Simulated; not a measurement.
## Sc2Si2O7 (C2/m), small polaron or free hole

Aim: find out whether an added hole stays on one O atom in Sc2Si2O7 (C2/m) by distorting the lattice there, how its energy compares with the band edge, and how the answer depends on the level of theory. The model is a cell of 132 host atoms.

Main program and level: unnamed code; plane-wave PAW DFT, PBE0 form with 0.278 exact exchange; relaxation of all atoms of a supercell at fixed charge in a uniform background.

In doubt: the hybrid run may have settled on a false gap or state, so the values of those runs are not to be relied on.

### Step 1. Set-up

The cell holds 132 atoms: 24 Sc, 24 Si and 84 O. Cell: a = 10.679 Å, b = 10.679 Å, c = 14.086 Å, α = 97.6°, β = 97.6°, γ = 105.3°. It derives from Sc2Si2O7 (space group C2/m). Nearest the centre at fractional (0.303, 0.303, 0.427): O21 at 0.02 Å, Si15 at 1.77 Å, Sc13 at 2.10 Å, Sc12 at 2.10 Å, O119 at 2.53 Å, Si14 at 2.66 Å, O11 at 2.68 Å, O17 at 2.71 Å. The cell carries charge +1.

The host's dielectric constants go in as inputs: principal values (3.42, 3.63, 3.74) for the electrons alone, principal values (9.15, 10.01, 12.25) with the ions, computed on the host (DFPT, PBEsol).

The cell's shortest repeat is 10.7 Å.

The centre named in tables marks the trial (one O atom), and distances without another origin count from it. The distances above are those of the displaced start.

### Step 2. Relaxation with the hole, PBE0 (α = 0.278)

Semilocal functionals spread an added carrier through self-interaction, so the relaxation is made with exact exchange mixed in. Its share α is set to 1/ε∞ of the host. A carrier doesn't trap itself from the perfect lattice, where equivalent sites compete, so the atoms around the trial site start displaced and the spin starts there. The total moment is locked to that of one carrier.

qp1_M1_trap.hrelax/input.yaml reads:

```yaml
crystal:
  lattice:
    - [6.47940646, -8.48922192, -0.00147622]
    - [6.47940646, 8.48922192, -0.00147622]
    - [-3.08542489, 0.0, 13.74342961]
  atoms:
    - { symbol: Sc, position: [0.154776, 0.345224, 0.0] }
    - { symbol: Sc, position: [0.345224, 0.154776, 0.0] }
    - { symbol: Si, position: [0.113049, 0.113049, 0.13576] }
    - { symbol: Si, position: [0.386951, 0.386951, 0.197573] }
    - { symbol: O, position: [0.461198, 0.302379, 0.262713] }
[... 2 atom lines left out ...]
    - { symbol: O, position: [0.302379, 0.461198, 0.262713] }
    - { symbol: O, position: [0.0, 0.0, 0.166667] }
    - { symbol: O, position: [0.301545, 0.301545, 0.092857] }
    - { symbol: O, position: [0.198455, 0.198455, 0.240476] }
    - { symbol: Sc, position: [0.154776, 0.345224, 0.333333] }
    - { symbol: Sc, position: [0.345224, 0.154776, 0.333333] }
    - { symbol: Si, position: [0.113049, 0.113049, 0.469093] }
    - { symbol: Si, position: [0.394777, 0.394777, 0.54044] }
    - { symbol: O, position: [0.461198, 0.302379, 0.596047] }
    - { symbol: O, position: [0.197621, 0.038802, 0.403953] }
    - { symbol: O, position: [0.038802, 0.197621, 0.403953] }
    - { symbol: O, position: [0.302379, 0.461198, 0.596047] }
    - { symbol: O, position: [0.0, 0.0, 0.5] }
    - { symbol: O, position: [0.301545, 0.301545, 0.42619], spin: 1.0 }
    - { symbol: O, position: [0.198455, 0.198455, 0.57381] }
    - { symbol: Sc, position: [0.154776, 0.345224, 0.666667] }
    - { symbol: Sc, position: [0.345224, 0.154776, 0.666667] }
[... 7 atom lines left out ...]
    - { symbol: O, position: [0.301545, 0.301545, 0.759524] }
[... 8 atom lines left out ...]
    - { symbol: O, position: [0.302379, 0.961198, 0.262713] }
[... 3 atom lines left out ...]
    - { symbol: Sc, position: [0.154776, 0.845224, 0.333333] }
    - { symbol: Sc, position: [0.345224, 0.654776, 0.333333] }
    - { symbol: Si, position: [0.113049, 0.613049, 0.469093] }
[... 2 atom lines left out ...]
    - { symbol: O, position: [0.197621, 0.538802, 0.403953] }
[... 1 atom line left out ...]
    - { symbol: O, position: [0.302379, 0.961198, 0.596047] }
    - { symbol: O, position: [0.0, 0.5, 0.5] }
[... 1 atom line left out ...]
    - { symbol: O, position: [0.198455, 0.698455, 0.57381] }
[... 1 atom line left out ...]
    - { symbol: Sc, position: [0.345224, 0.654776, 0.666667] }
[... 13 atom lines left out ...]
    - { symbol: O, position: [0.961198, 0.302379, 0.262713] }
[... 6 atom lines left out ...]
    - { symbol: Sc, position: [0.654776, 0.345224, 0.333333] }
    - { symbol: Sc, position: [0.845224, 0.154776, 0.333333] }
    - { symbol: Si, position: [0.613049, 0.113049, 0.469093] }
[... 1 atom line left out ...]
    - { symbol: O, position: [0.961198, 0.302379, 0.596047] }
[... 1 atom line left out ...]
    - { symbol: O, position: [0.538802, 0.197621, 0.403953] }
[... 1 atom line left out ...]
    - { symbol: O, position: [0.5, 0.0, 0.5] }
[... 1 atom line left out ...]
    - { symbol: O, position: [0.698455, 0.198455, 0.57381] }
    - { symbol: Sc, position: [0.654776, 0.345224, 0.666667] }
[... 18 atom lines left out ...]
    - { symbol: O, position: [0.5, 0.5, 0.166667] }
[... 4 atom lines left out ...]
    - { symbol: Si, position: [0.613049, 0.613049, 0.469093] }
[... 2 atom lines left out ...]
    - { symbol: O, position: [0.697621, 0.538802, 0.403953] }
    - { symbol: O, position: [0.538802, 0.697621, 0.403953] }
[... 1 atom line left out ...]
    - { symbol: O, position: [0.5, 0.5, 0.5] }
[... 1 atom line left out ...]
    - { symbol: O, position: [0.698455, 0.698455, 0.57381] }
[... 10 atom lines left out ...]
    - { symbol: O, position: [0.698455, 0.698455, 0.907143] }
  host:
    repeats: [2, 2, 3]
    atoms:
      - { symbol: Sc, position: [0.309552, 0.690448, 0.0] }
      - { symbol: Sc, position: [0.690448, 0.309552, 0.0] }
      # ... 9 more atoms of the perfect host
total_charge: 1
basis:
  ecutwfc: 420
  xc_grid: 2
hamiltonian:
  xc: { preset: pbe0, exx: 0.278 }
kpoints:
  mp_grid: { grid: [1, 1, 1] }
magnetization:
  spin_polarized: true
  initial_magnetization: 1
  spin_locking: { lock_magnetization: hard }
scf:
  occupations: { method: fixed }
  max_iter: 100
output:
  forces: true
  charged_corrections:
    epsilon: [[3.73, 0.0, 0.05], [0.0, 3.63, 0.0], [0.05, 0.0, 3.43]]
    static_epsilon: [[12.14, 0.0, -0.56], [0.0, 10.01, 0.0], [-0.56, 0.0, 9.26]]
    defect_position: [0.303159, 0.303159, 0.426714]
relax:
  f_tol: 0.03
  max_steps: 45
  random_displacement: { amplitude: 0.02, seed: 9574 }
checkpoint:
  write: "../qp1_M1_trap.hrelax.run"
  compress: false
  write_wavefunctions: true
  write_every: 100000
```

The run is started by

```bash
$ dft run input.yaml --threads 32 --pin off --max-ram 131891MiB --backend cuda --events-out ev --progress --plain --runs-dir out
```

Numbers of over 12 decimals in the logs are rounded to 6 here.

The log of the run:

```text
[... repeated set-up lines and file paths are left out, and long positions are rounded to six places ...]
Engine: dft, aarch64-unknown-linux-gnu
Pseudopotentials: kind: paw
Pseudopotential: Sc, paw, valence charge 11, recommended cutoff 420 eV (normal), Sc.paw
Pseudopotential: Si, paw, valence charge 4, recommended cutoff 420 eV (normal), Si.paw
Pseudopotential: O, paw, valence charge 6, recommended cutoff 420 eV (normal), O.paw
Functional definition: unnamed
  parameter a_1 = 0.278
  exchange = (1 - a_1)*pbe_x + a_1*exact_x
  correlation = pbe_c
davidson cushion auto → on  (no smearing: the cushion is to keep the highest requested band from converging to the state above it; pin scf.eigensolver.cushion to override)
device memory: the entry about to start is reckoned to put 7.5 GiB on a device that reports 182.5 GiB free
GPU FFT provider: cuFFT
GPU libraries: cuBLAS 13.8.1, cuFFT 12.4.0, cuSOLVER 12.3.2
GPU matrix products: emulated (plane waves: as basis.precision tells), large ones in fixed point in workspaces of 1.00 GiB
Crystal: 132 atoms, lattice volume = 1511.841 Å³
Basis set: ecut = 420 eV, 29557 PW (Γ), exchange–correlation on 144×144×192 points (8 copies of the dense FFT grid, shifted against one another)
Bands: 564, of which v1, the nominal top of the filled ones, is band 432 counted from 1 (431 counted from 0)
Symmetry: 1 space group operations
k-points: 1
Non-local potential: Sc, projectors of the file, l = 0: 3, l = 1: 2, l = 2: 3, l = 3: 1
Non-local potential: Si, projectors of the file, l = 0: 2, l = 1: 2, l = 2: 2
Non-local potential: O, projectors of the file, l = 0: 2, l = 1: 2, l = 2: 1
PAW form: soft (Blöchl's): semilocal exchange-correlation on the pseudo side does not see the compensation charge
PAW frozen core: Sc, regenerated for the run's functional, and the local potential with it (the file was generated under x = pbe(κ = 0.804, μ = 0.219515), c = pbe(β = 0.066725))
PAW frozen core: Si, regenerated for the run's functional, and the local potential with it (the file was generated under x = pbe(κ = 0.804, μ = 0.219515), c = pbe(β = 0.066725))
PAW frozen core: O, regenerated for the run's functional, and the local potential with it (the file was generated under x = pbe(κ = 0.804, μ = 0.219515), c = pbe(β = 0.066725))
PAW one-centre angular grid: Sc, 590 points (default); XC on 64 Gauss nodes
PAW one-centre angular grid: Si, 110 points (default); XC on 64 Gauss nodes
PAW one-centre angular grid: O, 110 points (default); XC on 64 Gauss nodes
Initial density: superposition of atomic densities (chi_scale 0.1, normalization cell, long waves kept (reshape's long-wave potential 0.04 eV rms))
Starting moments: Σ|m| = 1 μB on 1 of 132 sites
Initial wavefunctions: pseudopotential atomic-orbital guess
GPU buffer pool allocated for 497664 grid points (all kernels)
GPU transforms: local potential and band sums: pruned to the plane-wave sphere, on 72×72×96
Functional: x = pbe(κ = 0.804, μ = 0.219515), c = pbe(β = 0.066725), warm-up for x = 0.722 pbe(κ = 0.804, μ = 0.219515) + 0.278 exact, c = pbe(β = 0.066725)
iter 1 solved again at ethr=2.03e-2 eV; its pass at ethr=1.00e-1 eV (dr2=1.75e2 eV) is discarded
SCF iter   1: F=—  HF=-114447.644162 eV  |Δ(HF+E_count)|=         —  Δρ=4.68e-2 (↑4.67e-2 ↓4.68e-2)  dr2=1.74e2  dr2_m=3.37e-1  M=1.000 μB ∫|m|=1.122 μB  Hψ=6154
preconditioner: auto → none  [insulator: Δε(μ)=0.127 eV  Ē_g=11.447 eV  n_scr=402 (ndim 8)  ℏωp=24.7 eV  f_vac=0.000]
SCF iter   2: F=—  HF=-114399.006375 eV  |Δ(HF+E_count)|=    4.86e1  Δρ=2.50e-2 (↑2.16e-2 ↓2.50e-2)  dr2=3.09e1  dr2_m=6.28e-1  M=1.000 μB ∫|m|=1.192 μB  Hψ=2630
SCF iter   3: F=—  HF=-114399.842684 eV  |Δ(HF+E_count)|=   8.36e-1  Δρ=2.00e-2 (↑1.60e-2 ↓2.00e-2)  dr2=2.35e1  dr2_m=2.43e-1  M=1.000 μB ∫|m|=1.137 μB  Hψ=3250
SCF iter   4: F=—  HF=-114396.509448 eV  |Δ(HF+E_count)|=    3.33e0  Δρ=1.41e-2 (↑9.11e-3 ↓1.41e-2)  dr2=5.19e0  dr2_m=4.22e-1  M=1.000 μB ∫|m|=1.194 μB  Hψ=2566
SCF iter   5: F=—  HF=-114398.287600 eV  |Δ(HF+E_count)|=    1.78e0  Δρ=1.30e-2 (↑7.24e-3 ↓1.30e-2)  dr2=8.89e0  dr2_m=3.44e-1  M=1.000 μB ∫|m|=1.198 μB  Hψ=3045
SCF iter   6: F=—  HF=-114397.501629 eV  |Δ(HF+E_count)|=   7.86e-1  Δρ=9.77e-3 (↑3.67e-3 ↓9.77e-3)  dr2=4.25e0  dr2_m=2.23e-1  M=1.000 μB ∫|m|=1.196 μB  Hψ=2503
SCF iter   7: F=—  HF=-114397.078039 eV  |Δ(HF+E_count)|=   4.24e-1  Δρ=8.73e-3 (↑2.07e-3 ↓8.73e-3)  dr2=2.55e0  dr2_m=1.94e-1  M=1.000 μB ∫|m|=1.160 μB  Hψ=2482
SCF iter   8: F=—  HF=-114397.080612 eV  |Δ(HF+E_count)|=   2.57e-3  Δρ=7.52e-3 (↑1.29e-3 ↓7.52e-3)  dr2=2.12e0  dr2_m=1.73e-1  M=1.000 μB ∫|m|=1.182 μB  Hψ=2483
SCF iter   9: F=—  HF=-114396.864286 eV  |Δ(HF+E_count)|=   2.16e-1  Δρ=4.73e-3 (↑8.56e-4 ↓4.73e-3)  dr2=7.09e-1  dr2_m=8.43e-2  M=1.000 μB ∫|m|=1.166 μB  Hψ=2482
SCF iter  10: F=—  HF=-114396.908460 eV  |Δ(HF+E_count)|=   4.42e-2  Δρ=6.49e-3 (↑1.29e-3 ↓6.49e-3)  dr2=1.52e0  dr2_m=1.25e-1  M=1.000 μB ∫|m|=1.168 μB  Hψ=2501
SCF iter  11: F=—  HF=-114396.836100 eV  |Δ(HF+E_count)|=   7.24e-2  Δρ=2.43e-3 (↑5.87e-4 ↓2.43e-3)  dr2=1.32e-1  dr2_m=2.22e-2  M=1.000 μB ∫|m|=1.137 μB  Hψ=2482
SCF iter  12: F=—  HF=-114396.832690 eV  |Δ(HF+E_count)|=   3.41e-3  Δρ=2.07e-3 (↑6.58e-4 ↓2.07e-3)  dr2=1.28e-1  dr2_m=1.76e-2  M=1.000 μB ∫|m|=1.139 μB  Hψ=2498
SCF iter  13: F=—  HF=-114396.826340 eV  |Δ(HF+E_count)|=   6.35e-3  Δρ=1.29e-3 (↑4.24e-4 ↓1.29e-3)  dr2=5.08e-2  dr2_m=5.41e-3  M=1.000 μB ∫|m|=1.134 μB  Hψ=2482
SCF iter  14: F=—  HF=-114396.825714 eV  |Δ(HF+E_count)|=   6.26e-4  Δρ=8.80e-4 (↑2.36e-4 ↓8.80e-4)  dr2=2.91e-2  dr2_m=2.40e-3  M=1.000 μB ∫|m|=1.137 μB  Hψ=2483
SCF iter  15: F=—  HF=-114396.824568 eV  |Δ(HF+E_count)|=   1.15e-3  Δρ=3.29e-4 (↑1.70e-4 ↓3.29e-4)  dr2=2.99e-3  dr2_m=4.83e-4  M=1.000 μB ∫|m|=1.138 μB  Hψ=2482
SCF iter  16: F=—  HF=-114396.826997 eV  |Δ(HF+E_count)|=   2.43e-3  Δρ=1.93e-4 (↑1.03e-4 ↓1.93e-4)  dr2=1.25e-3  dr2_m=1.39e-4  M=1.000 μB ∫|m|=1.139 μB  Hψ=2498
SCF iter  17: F=—  HF=-114396.827003 eV  |Δ(HF+E_count)|=   6.50e-6  Δρ=1.82e-4 (↑5.23e-5 ↓1.82e-4)  dr2=1.05e-3  dr2_m=1.29e-4  M=1.000 μB ∫|m|=1.141 μB  Hψ=2502
SCF iter  18: F=—  HF=-114396.827004 eV  |Δ(HF+E_count)|=   7.15e-7  Δρ=1.95e-4 (↑3.53e-5 ↓1.95e-4)  dr2=1.40e-3  dr2_m=1.12e-4  M=1.000 μB ∫|m|=1.141 μB  Hψ=2490
iter 19 solved again at ethr=9.25e-9 eV; its pass at ethr=1.21e-7 eV (dr2=7.98e-5 eV) is discarded
SCF iter  19: F=—  HF=-114396.826948 eV  |Δ(HF+E_count)|=   5.59e-5  Δρ=4.76e-5 (↑2.70e-5 ↓4.76e-5)  dr2=8.02e-5  dr2_m=8.71e-6  M=1.000 μB ∫|m|=1.141 μB  Hψ=4981
[...]
relax step  16: F+E_penalty+E_count = -114433.92135764 eV  Δ(F+E_penalty+E_count) = +2.075e-2 eV  max|allowed force component| = 1.853e-1 eV/Å  Δτ_max = 0.0500 Å  (17 SCF iters, rejected (line search))
iter 1 solved again at ethr=6.99e-7 eV; its pass at ethr=1.00e-1 eV (dr2=6.03e-3 eV) is discarded
SCF iter   1: F=—  HF=-114433.874343 eV  |Δ(HF+E_count)|=         —  Δρ=4.40e-4 (↑3.32e-4 ↓4.40e-4)  dr2=1.59e-2  dr2_m=5.36e-4  M=1.000 μB ∫|m|=1.171 μB  Hψ=6539
SCF iter   2: F=—  HF=-114433.945185 eV  |Δ(HF+E_count)|=   7.08e-2  Δρ=4.09e-4 (↑2.35e-4 ↓4.09e-4)  dr2=4.10e-3  dr2_m=5.87e-4  M=1.000 μB ∫|m|=1.171 μB  Hψ=3655
SCF iter   3: F=—  HF=-114433.946684 eV  |Δ(HF+E_count)|=   1.50e-3  Δρ=3.13e-4 (↑2.01e-4 ↓3.13e-4)  dr2=1.81e-3  dr2_m=4.14e-4  M=1.000 μB ∫|m|=1.170 μB  Hψ=2596
iter 4 solved again at ethr=1.01e-8 eV; its pass at ethr=2.06e-7 eV (dr2=8.69e-5 eV) is discarded
SCF iter   4: F=—  HF=-114433.946143 eV  |Δ(HF+E_count)|=   5.41e-4  Δρ=1.11e-4 (↑8.14e-5 ↓1.11e-4)  dr2=9.49e-5  dr2_m=8.92e-5  M=1.000 μB ∫|m|=1.170 μB  Hψ=5561
SCF iter   5: F=—  HF=-114433.946175 eV  |Δ(HF+E_count)|=   3.27e-5  Δρ=5.28e-5 (↑2.80e-5 ↓5.28e-5)  dr2=4.20e-5  dr2_m=1.56e-5  M=1.000 μB ∫|m|=1.170 μB  Hψ=3279
SCF iter   6: F=-114433.946165 eV  HF=-114433.946173 eV  |Δ(HF+E_count)|=   2.57e-6  Δρ=2.17e-5 (↑2.17e-5 ↓1.21e-5)  dr2=1.03e-5  dr2_m=1.81e-6  M=1.000 μB ∫|m|=1.170 μB  Hψ=3220
SCF 46 stopped early in 6 iterations: F = -114433.946165 eV  dr2 = 1.03e-5
  Residual-converged pass: ⟨swp⟩=3.0  Hψ=2675  notcnv=0  max |occ|·‖R‖ = 5.2e-6 eV (tolerance 6.7e-6 eV)  dr2=1.04e-5  dr2_m=1.82e-6  dr2_onsite=8.03e-7  max |Δocc| = 0.0e0
hybrid outer 1: dexx = +8.485e-2 eV, tail = 1.39e-4 eV
SCF iter   1: F=—  HF=-114433.943879 eV  |Δ(HF+E_count)|=         —  Δρ=1.63e-5 (↑1.63e-5 ↓1.54e-5)  dr2=1.46e-5  dr2_m=5.70e-7  M=1.000 μB ∫|m|=1.170 μB  Hψ=2827
SCF iter   2: F=—  HF=-114433.943881 eV  |Δ(HF+E_count)|=   1.32e-6  Δρ=1.43e-5 (↑1.26e-5 ↓1.43e-5)  dr2=6.42e-6  dr2_m=6.12e-7  M=1.000 μB ∫|m|=1.170 μB  Hψ=2794
SCF iter   3: F=—  HF=-114433.943880 eV  |Δ(HF+E_count)|=   9.96e-7  Δρ=7.25e-6 (↑7.25e-6 ↓5.28e-6)  dr2=2.98e-6  dr2_m=4.18e-8  M=1.000 μB ∫|m|=1.170 μB  Hψ=3287
SCF iter   4: F=—  HF=-114433.943879 eV  |Δ(HF+E_count)|=   5.37e-7  Δρ=3.47e-6 (↑3.47e-6 ↓3.10e-6)  dr2=1.57e-7  dr2_m=5.25e-8  M=1.000 μB ∫|m|=1.170 μB  Hψ=2678
SCF iter   5: F=—  HF=-114433.943879 eV  |Δ(HF+E_count)|=   4.59e-8  Δρ=3.29e-6 (↑8.93e-7 ↓3.29e-6)  dr2=2.52e-7  dr2_m=4.17e-8  M=1.000 μB ∫|m|=1.170 μB  Hψ=3376
SCF iter   6: F=—  HF=-114433.943879 eV  |Δ(HF+E_count)|=   1.55e-8  Δρ=1.10e-6 (↑1.10e-6 ↓4.62e-7)  dr2=1.45e-8  dr2_m=5.55e-9  M=1.000 μB ∫|m|=1.170 μB  Hψ=2922
SCF iter   7: F=—  HF=-114433.943879 eV  |Δ(HF+E_count)|=   3.03e-9  Δρ=9.60e-7 (↑1.77e-7 ↓9.60e-7)  dr2=2.03e-8  dr2_m=3.23e-9  M=1.000 μB ∫|m|=1.170 μB sched 1.61e-12)  Hψ=2532
SCF iter   8: F=-114433.943879 eV  HF=-114433.943879 eV  |Δ(HF+E_count)|=  8.88e-10  Δρ=2.88e-7 (↑1.14e-7 ↓2.88e-7)  dr2=1.62e-9  dr2_m=3.85e-10  M=1.000 μB ∫|m|=1.170 μB sched 1.61e-12)  Hψ=2518
SCF 47 converged in 8 iterations: F = -114433.943879 eV  dr2 = 1.62e-9
  Residual-converged pass: ⟨swp⟩=2.5  Hψ=2205  notcnv=0  max |occ|·‖R‖ = 8.3e-7 eV (tolerance 9.7e-7 eV)  dr2=1.63e-9  dr2_m=3.87e-10  dr2_onsite=1.15e-10  max |Δocc| = 0.0e0
hybrid outer 2: dexx = +6.483e-6 eV, tail = 4.06e-8 eV, Δε = 1.81e-3 eV (about 3.82e-5 eV left of the loop's levels), ΔF = 7.23e-2 eV/Å (tail 1.05e-2)
SCF iter   1: F=—  HF=-114433.943879 eV  |Δ(HF+E_count)|=         —  Δρ=6.35e-7 (↑3.83e-7 ↓6.35e-7)  dr2=8.48e-9  dr2_m=1.28e-9  M=1.000 μB ∫|m|=1.170 μB  Hψ=2785
SCF iter   2: F=-114433.943879 eV  HF=-114433.943879 eV  |Δ(HF+E_count)|=   1.19e-9  Δρ=4.32e-7 (↑3.07e-7 ↓4.32e-7)  dr2=2.50e-9  dr2_m=8.68e-10  M=1.000 μB ∫|m|=1.170 μB sched 1.00e-12)  Hψ=2496
SCF 48 converged in 2 iterations: F = -114433.943879 eV  dr2 = 2.50e-9
  Residual-converged pass: ⟨swp⟩=2.5  Hψ=2218  notcnv=0  max |occ|·‖R‖ = 7.5e-7 eV (tolerance 9.7e-7 eV)  dr2=2.51e-9  dr2_m=8.78e-10  dr2_onsite=2.39e-10  max |Δocc| = 0.0e0
hybrid outer 3: dexx = +1.991e-9 eV, tail = 7.24e-9 eV, Δε = 1.19e-5 eV (about 6.48e-6 eV left of the loop's levels), ΔF = 1.76e-3 eV/Å (tail 2.17e-3)
this state was not tested for a lower state beside it, because the functional holds exact exchange (a hybrid, or Hartree-Fock), whose exchange loop this test does not read (fock_operator); [...]
relax step  17: F+E_penalty+E_count = -114433.94387949 eV  Δ(F+E_penalty+E_count) = -1.776e-3 eV  max|allowed force component| = 2.601e-2 eV/Å  Δτ_max = 0.0111 Å  (16 SCF iters, accepted)
hybrid SCF converged: 3 outer / 16 inner (+0 warm-up), last move |dexx| = 1.99e-9 eV, tail = 7.24e-9 eV
Magnetization: 1.0000 μB (432.0000 up, 431.0000 down)
Absolute magnetization: 1.1721 μB (∫|ρ↑−ρ↓|, with the PAW one-centre terms)
Spin contamination: 0.0101 ħ² per cell (⟨S²⟩ above its minimum at these occupations)
Per-site moments (μB) at R_I (Å): [(-4.743068085119929e-6, 0.855515), (-4.729122678931472e-6, 0.855480), (2.552308265786452e-5, 0.662621), [... 6 left out ...]
Free energy (F): -114433.943879 eV
Harris-Foulkes:  -114433.943879 eV  (|F-HF|=1.62e-9)
Internal energy: -114433.943879 eV  (E = F + TS)
E sigma→0 (E₀):  -114433.943879 eV
Fermi energy:    4.495033 (↑ 4.495033, ↓ 4.493647) eV
--- Per-component energies (eV) ---
  E_band       = -7248.612178
  E_kinetic    = 22425.537070
  E_local      = -53961.932665  (includes V_loc(G=0)·N_el)
  E_nonlocal   = 6309.455014
  E_hartree    = 19213.456451
  E_xc         = -7576.946340
  E_vxc        = -9178.301280  (∫ρ·V_xc dr)
  E_exx        = -3322.930109  (= α·E_x^exact, valence–valence)
  E_paw        = -47804.995194  (= ΣΔE_a)
  E_vpaw       = -4624.634808  (= ΣTr[D̂ρ^β])
  E_aug_tail   = 0.211846  (compensation charges beyond the density's cutoff)
  E_ewald      = -49707.758282
  E_core_change = -8.041670  (= ΣΔE_core)
  E_smearing   = -0.000000  (= −TS)
  E_closure    = -0.000000  (closes the sum)
  E_deformation_potential = 16.081087  (in the stress; not in F)
  Σ components = -114433.943879   (vs F -114433.943879, Δ=0.00e0)
--- Forces (eV/Å), atoms counted from 1 ---
  atom   1  Sc    -0.00162402     0.00867903    -0.00055543
  atom   2  Sc    -0.00427728    -0.00327154    -0.00268727
  [... 4 atoms left out ...]
  [... 126 more lines of this table ...]
  max |Σ_I F_I| component: 2.69e-5 eV/Å
--- Charged-cell corrections in eV (Makov–Payne, q = +1.000 e, ε = [[12.140, 0.000, -0.560], [0.000, 10.010, 0.000], [-0.560, 0.000, 9.260]]) ---
  F (periodic)     = -114433.943879  (uncorrected; the corrections below are reported, never added to it)
  E_corr1          = +0.164428  (monopole, q²α_M/2ε̄L, of the cell on which ε is isotropic)
  F Makov-Payne    = -114433.779451  (F + E_corr1; no measured alignment; for a localised charge, not one spread in a band: unchecked)
  no potential alignment in this run, which stands beside a crystal: run the host's input off dft write-host-input, and read the two finished runs by dft place-levels (neither reads a slab, a wire or a sheet, whose cell leaves a vacuum)
--- Band table (eV) ---
  k-point 0 ↑: bands = ["-46.9043", "-46.9036", "-46.8940", "-46.8933", "-46.6503", "-46.6493", "-46.6492", "-46.6488", "-46.5972", [... rest cut ...]
  k-point 0 ↓: bands = ["-46.9069", "-46.9062", "-46.8966", "-46.8959", "-46.6503", "-46.6493", "-46.6493", "-46.6488", "-46.5974", [... rest cut ...]
  guard bands above this table: 52 of the run's 564 bands. The solve was not asked for them (output.publish_guard_bands: true or output.eigenvalues: true publishes all)
--- Relaxed structure (17 steps of the walk, 13 accepted, 0 SCFs on fresh bases) ---
  F+E_penalty+E_count = -114433.94387949 eV   max|allowed force component| = 2.601e-2 eV/Å
  atoms:
    - { symbol: Sc, position: [0.155355, 0.344799, 3.381120199897112e-5] }
    - { symbol: Sc, position: [0.344823, 0.155386, 3.219472036372327e-5] }
    [... 4 atoms left out ...]
  [... 126 more lines of this table ...]
```

Run time: 2.7 min. Hardware: 1 × NVIDIA GB200 with 32 threads of Arm Neoverse V2, shared host; peak memory 3.2 GiB.

(Part 1 of 2 ends here.)

[Logs are printed without paths, hosts, clocks, repeated set-up lines and the standing remarks that a program may print on its own settings, such as how far it seeks lower states.]

[Hosts, paths, dates, database ids (printed as entryN), source tags and the programs' standing remarks are cut or masked in the printed files.]

[For some hosts the program warned that the k-mesh of the response run may be too coarse for force constants and the static dielectric constant; such warnings are not shown here.]
